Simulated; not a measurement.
# Charge state +1 of H_i (bond centre, by O) in La2O3 (P-3m1), part 2 of 2

One charge state (+1) of a hydrogen interstitial in La2O3 (P-3m1), run in a cell of 90 host atoms with 1 H put in.

Plane-wave PAW DFT, PBE; relaxation and single points of a defect supercell at fixed charge in a uniform background.

So far. Step 2 (Relaxing the atoms, PBE): Among the atoms that came to bonding distance: O90–H91 0.97 Å (from 1.37).

**3. Levels and charges at this geometry**

Level of this step: plane-wave PAW DFT, PBE; single point of a charged defect supercell on the structure relaxed with PBE; PAW set soft_1.

This run also reports how far each state near the gap is spread.

qp1.point/input.yaml reads:

```yaml
crystal:
  checkpoint: "../qp1.relax_smeared.run"
  host: checkpoint
total_charge: 1
basis:
  ecutwfc: 420
  xc_grid: 2
hamiltonian:
  xc: pbe
  pseudopotentials: { kind: paw, paw: { folder: soft_1 } }
kpoints:
  mp_grid: { grid: [1, 1, 1] }
scf:
  occupations: { method: fermi_dirac, width: 0.01 }
  max_iter: 100
output:
  forces: true
  eigenvalues: true
  charged_corrections:
    epsilon: [4.91, 4.91, 4.84]
    static_epsilon: [26.3, 26.3, 27.07]
    defect_position: [0.611111, 0.722222, 0.438441]
  eigenstates: { localisation: true }
  populations: true
  band_densities: [{ bands: [v1, v1] }, { bands: [c1, c1] }]
  write_density: true
  write_potential: true
  volumetric_format: npy
  elf: true
checkpoint:
  read: "../qp1.relax_smeared.run"
  write: "../qp1.point.run"
  compress: false
  write_wavefunctions: false
  write_every: 100000
```

Launch:

```console
$ dft run input.yaml --threads 4 --pin off --max-ram 11304MiB --backend cpu --events-out ev --progress --plain --runs-dir out
```

Numbers of over 12 decimals in the logs are rounded to 6 here.

Log:

```text
[...]
crystal.checkpoint: the structure is that of <dir>, a `relax` run, at its step 12: its result, under pbe at a charge of 1 e; 91 atoms read, 0 with a starting moment; crystal.structure_sha256 for this input is
La: projections on atomic orbitals take those of the free atom [Kr 4d10] 4f0 5s2 5p6 5d1 6s2, of charge +0.00 (hamiltonian.pseudopotentials.projection_atoms); the dataset's partial waves leave at most 1.9e-5 of an orbital's norm unspanned inside its sphere
[...]
Crystal: 91 atoms, lattice volume = 1497.829 Å³
Basis set: ecut = 420 eV, 29333 PW (Γ), exchange–correlation on 160×160×180 points (8 copies of the dense FFT grid, shifted against one another)
Bands: 451, of which v1, the nominal top of the filled ones, is band 360 counted from 1 (359 counted from 0)
Symmetry: 1 space group operations
[...]
k-points: 1
[...]
SCF iter   1: F=—  HF=-255851.834912 eV  |F-HF|=—  |Δ(HF+E_count)|=         —  Δρ=1.23e-6  dr2=1.38e-8  ethr=6.07e-12  ⟨swp⟩=5.0  Hψ=1159  notcnv=0
[...]
SCF iter   2: F=-255851.834912 eV  HF=-255851.834912 eV  |F-HF|=7.10e-9  |Δ(HF+E_count)|=   1.11e-8  Δρ=7.48e-7  dr2=6.08e-9  ethr=1.92e-12  ⟨swp⟩=7.0  Hψ=2291  notcnv=0
SCF 1 converged in 2 iterations: F = -255851.834912 eV  dr2 = 6.08e-9
[...]
SCF converged after 2 iterations
Free energy (F): -255851.834912 eV
[...]
Internal energy: -255851.834912 eV  (E = F + TS)
E sigma→0 (E₀):  -255851.834912 eV
Fermi energy:    11.316826 eV
[...]
--- Forces (eV/Å), atoms counted from 1 ---
  atom   1  La    -0.00036257     0.00057389     0.00080692
  atom   2  La    -0.00094849     0.00028645     0.00046708
  [... 41 atoms left out ...]
  atom  44  O     -0.00178216    -0.00068621    -0.00178741
  [... 2 atoms left out ...]
  atom  47  La    -0.00062446    -0.00021809    -0.00021999
  [... 3 atoms left out ...]
  atom  51  La    -0.00134878     0.00013949     0.00059312
  [... 6 atoms left out ...]
  atom  58  O      0.00033873    -0.00055275    -0.00066707
  [... 1 atom left out ...]
  atom  60  O      0.00020660    -0.00033923    -0.00015493
  [... 9 atoms left out ...]
  atom  70  O      0.00053688     0.00004287     0.00029435
  [... 13 atoms left out ...]
  atom  84  O     -0.00017594     0.00077190    -0.00066427
  [... 2 atoms left out ...]
  atom  87  La    -0.00012205     0.00056870    -0.00066260
  [... 2 atoms left out ...]
  atom  90  O     -0.00082132     0.00066244     0.00905529
  atom  91  H      0.00036468    -0.00009461    -0.00600220
  max |Σ_I F_I| component: 1.44e-5 eV/Å
[...]
F Makov-Payne    = n/a  (the rows are of the electrons' constant alone; dft place-levels tells what screens the charge)
[...]
--- Band table (eV) ---
[...]
--- Löwdin populations: 91 sites ---
  site symbol       q [e]
     0     La     10.1338
     1     La     10.1274
  [... 41 atoms left out ...]
    43      O      6.5150
  [... 2 atoms left out ...]
    46     La     10.1357
  [... 3 atoms left out ...]
    50     La     10.1805
  [... 6 atoms left out ...]
    57      O      6.4902
  [... 1 atom left out ...]
    59      O      6.6620
  [... 9 atoms left out ...]
    69      O      6.6619
  [... 13 atoms left out ...]
    83      O      6.5138
  [... 2 atoms left out ...]
    86     La     10.1359
  [... 2 atoms left out ...]
    89      O      6.6339
    90      H      0.6648
  spilling = 0.002052 (of n_electrons = 720.000000)
--- Band densities, each state counted as filled ---
  window                                       electrons  max residual (eV)  cut levels
  bands: [v1, v1]                               2.000000            9.1e-10           0
  bands: [c1, c1]                               2.000000             2.1e-5           0
```

It took 23 s on 4 threads of Arm Neoverse V1, shared host; peak memory 2.1 GiB.

States next to the filling edge at the first k-point, on the run's own zero (eigenstates.tsv). The participation number counts the atoms that a state is spread over, of 91; bands count from 0.

| spin | band | energy (eV) | occupation | participation | largest share on | share |
| --- | --- | --- | --- | --- | --- | --- |
| both | 354 | 9.321 | 2.00 | 38.4 | O20 | 0.06 |
| both | 355 | 9.322 | 2.00 | 38.3 | O20 | 0.06 |
| both | 356 | 9.367 | 2.00 | 37.9 | O55 | 0.04 |
| both | 357 | 9.372 | 2.00 | 29.8 | O20 | 0.08 |
| both | 358 | 9.372 | 2.00 | 29.9 | O20 | 0.08 |
| both | 359 | 9.395 | 2.00 | 35.0 | O5 | 0.05 |
| both | 360 | 13.236 | 0.00 | 76.6 | La51 | 0.02 |
| both | 361 | 13.271 | 0.00 | 73.5 | H91 | 0.03 |
| both | 362 | 13.354 | 0.00 | 47.3 | La77 | 0.04 |
| both | 363 | 13.398 | 0.00 | 56.0 | La57 | 0.04 |
| both | 364 | 13.399 | 0.00 | 56.2 | La27 | 0.04 |

Under PBE at the zone centre alone, the highest filled state is spread over 35 of 91 atoms, and the lowest empty one, 3.84 eV above it, is spread over 77 of 91 atoms.

Valence electrons by atom (Löwdin), nearest atoms first, with the excess over far atoms of the same element, which can also hold differences between inequivalent host sites (the log counts sites from 0):

| atom | distance from the centre (Å) | electrons | excess |
| --- | --- | --- | --- |
| H91 | 1.12 | 0.665 | - |
| O90 | 1.42 | 6.634 | 0.086 |
| La51 | 1.54 | 10.181 | 0.052 |
| O44 | 2.32 | 6.515 | -0.033 |
| O84 | 2.33 | 6.514 | -0.034 |
| La47 | 3.07 | 10.136 | 0.007 |
| La87 | 3.07 | 10.136 | 0.008 |
| O60 | 3.13 | 6.662 | 0.114 |

Smooth density of the highest filled band in the ab plane at fractional z = 0.438, through the centre, with atoms of H within 0.45 Å of it.

Ten steps, logarithmic in the rise over the least value, from '0' (0.00 × 1e-3 Å⁻³) to '9' (5.82 × 1e-3 Å⁻³), each cell a mean:
```
433101110000001110234798631014798
520111100000011110257886223215888
212221123432112211246642455314664
012111467652111102212124555311222
110002688631002125554334444455552
414541565354134325664322233565424
568861225886577414542100023542477
599852258995997313321010123314798
798521368867874244320001344315785
553110256436533555321123455314652
112432011133135554333334554213311
024431001321023333454333332023100
012211212432232114664222221232220
111124422235676415542577642213542
665433200137997425336897520013345
875210013545875212257865420000257
752121147996232111235898621220368
312441268996101210158997313430255
024420367752012210367763134420332
122111223321111112223321012103431
024441357752111257752244310014420
478761588631002478744787630012101
799852676310002577448998412333212
698622432000002342368975542223454
```
Columns run along a (11.8 Å), rows up along b (11.8 Å). Atoms in or near the plane, at fractional coordinates: H at (0.66, 0.67).

Smooth density of the lowest empty band in the ab plane at fractional z = 0.438, through the centre, with atoms of H within 0.45 Å of it.

Ten steps, logarithmic in the rise over the least value, from '0' (0.00 × 1e-3 Å⁻³) to '9' (4.94 × 1e-3 Å⁻³), each cell a mean:
```
421356531000014665213432100001234
201232122002202331012112210122112
000014554256530000145666412566652
000257763677531002689986426899973
001368866886310144799975257999753
110368878752111588656641256667873
332146455213323799851100124799842
432100011234314799741000157997423
321000001234215776410000257763134
111101211133113432221132124421232
554125665311000256652666410001245
763257898610003689857986410005888
741478898400015799779975200247888
412455588612114798799741212786455
000136897323313675774223326997401
001468873234320221212343136886410
002466531333210000023332146653100
220244201221110001101220134312201
653100002345431245542000002466425
764100057887532577886100035787468
642002478886414678874100147896798
311137864554124555786110136997986
232158873010001368862232114646531
432268864000014677632343310001234
```
Columns run along a (11.8 Å), rows up along b (11.8 Å). Atoms in or near the plane, at fractional coordinates: H at (0.66, 0.67).

Electrostatic potential energy in the ab plane at fractional z = 0.438, through the centre, with atoms of H within 0.45 Å of it. With pseudopotentials it is smooth inside the atoms' cores, unlike the true potential.

Ten even steps from '0' (-20 eV) to '9' (14 eV), each cell a mean:
```
899999999999999999999899999999998
999999999999999999999999999999999
899999988889999998877899999998877
789998754568999986435789999875435
899986200268999751004789998741015
999973001589998630036899998520147
999874236899998644578877887644689
799987779987999877888305888778998
999999999999999999997358999999999
999999999999999999998899999999999
899999988788999999888899999998878
899998753468999997666789999875346
899986200268999864114789998620026
999973001479999740015899997300158
999874236899998631258999987423689
899987779998998766789889998778999
999999999988999888999899999999999
999999999999999999999999999999999
899999988888999999888889999998888
899998754468999987544689999875446
899986200268999862002689998620026
999973001589999740015899997300148
999874246899998743368999986423689
789987789999999877899879997777999
```
Columns run along a (11.8 Å; values clipped at the 3rd and 97th percentile), rows up along b (11.8 Å). Atoms in or near the plane, at fractional coordinates: H at (0.66, 0.67).

From the caveats of place-levels on the PBE run of this state at the zone centre alone, each cut to its opening words:

- charge +1: it parts from the run at its places by a charge that spreads by about 4.9 Å along one vector (1.8 Å or more is wide), by its potential at epsilon [4.91, 4.91, [...]
- charge +1: its only k-point is the zone centre, where a defect's energies can be off by tenths of an eV or more
- charge +1: its displacements don't fall off away from the defect: farther atoms stand 0.029 Å off the host's places

**4. Outcome**

```
charge                                                                 : +1
total moment                                                           : none, the run has no spin polarisation
energy gained in the first finished relaxation of this state as set up : 6.64 eV, from the start as set up
largest displacement from the places given at the start                : 1.12 Å
neighbours of H91                                                      : O 0.97, O 2.50, O 2.52, La 2.52, La 2.53, O 2.53, La 2.54 Å
highest filled state at the first k-point                              : spread over 35 of 91 atoms
lowest empty state at the first k-point                                : 3.84 eV above it, spread over 77 of 91 atoms
```

At charge +1 the cell relaxes by 6.64 eV from its start (a figure that depends in part on that start) in its first finished relaxation; after the last one (PBE) atoms stand up to 1.12 Å from the places given at the start; at the first k-point the highest filled state is spread over 35 of 91 atoms and the lowest empty one lies 3.84 eV above it. place-levels (PBE) holds charge +1 at 0 μB, and puts (+1/−1) at 2.64 eV above the valence top, with a gap of 3.84 eV. The energy fell by 6.643 eV from the randomly displaced start; against the sites as typed, H91 ends farthest off, by 1.12 Å, once the mean shift is taken out. H91 ends 1.12 Å from where it was put, so the defect's name tells the start alone. Against a neutral run at the same places, place-levels reads the difference in charge as wide (4.91 Å where it is widest against the cell, wide from 1.77 Å); the carrier so read can be that of either run. Keep in mind: sampling at the zone centre alone can move energies of charged and open-shell states by tenths of an eV or more in cells of this size; PBE makes the gap too small and tends to spread out bound carriers; spin–orbit coupling, which can matter with heavy atoms, is left out.

[Logs are printed without paths, hosts, clocks, repeated set-up lines and the standing remarks that a program may print on its own settings, such as how far it seeks lower states.]

[Hosts, paths, dates, database ids (printed as entryN), source tags and the programs' standing remarks are cut or masked in the printed files.]

[A defect's name tells the site on which it was built; relaxed atoms can leave that site.]

[For some hosts the program warned that the k-mesh of the response run may be too coarse for force constants and the static dielectric constant; such warnings are not shown here.]
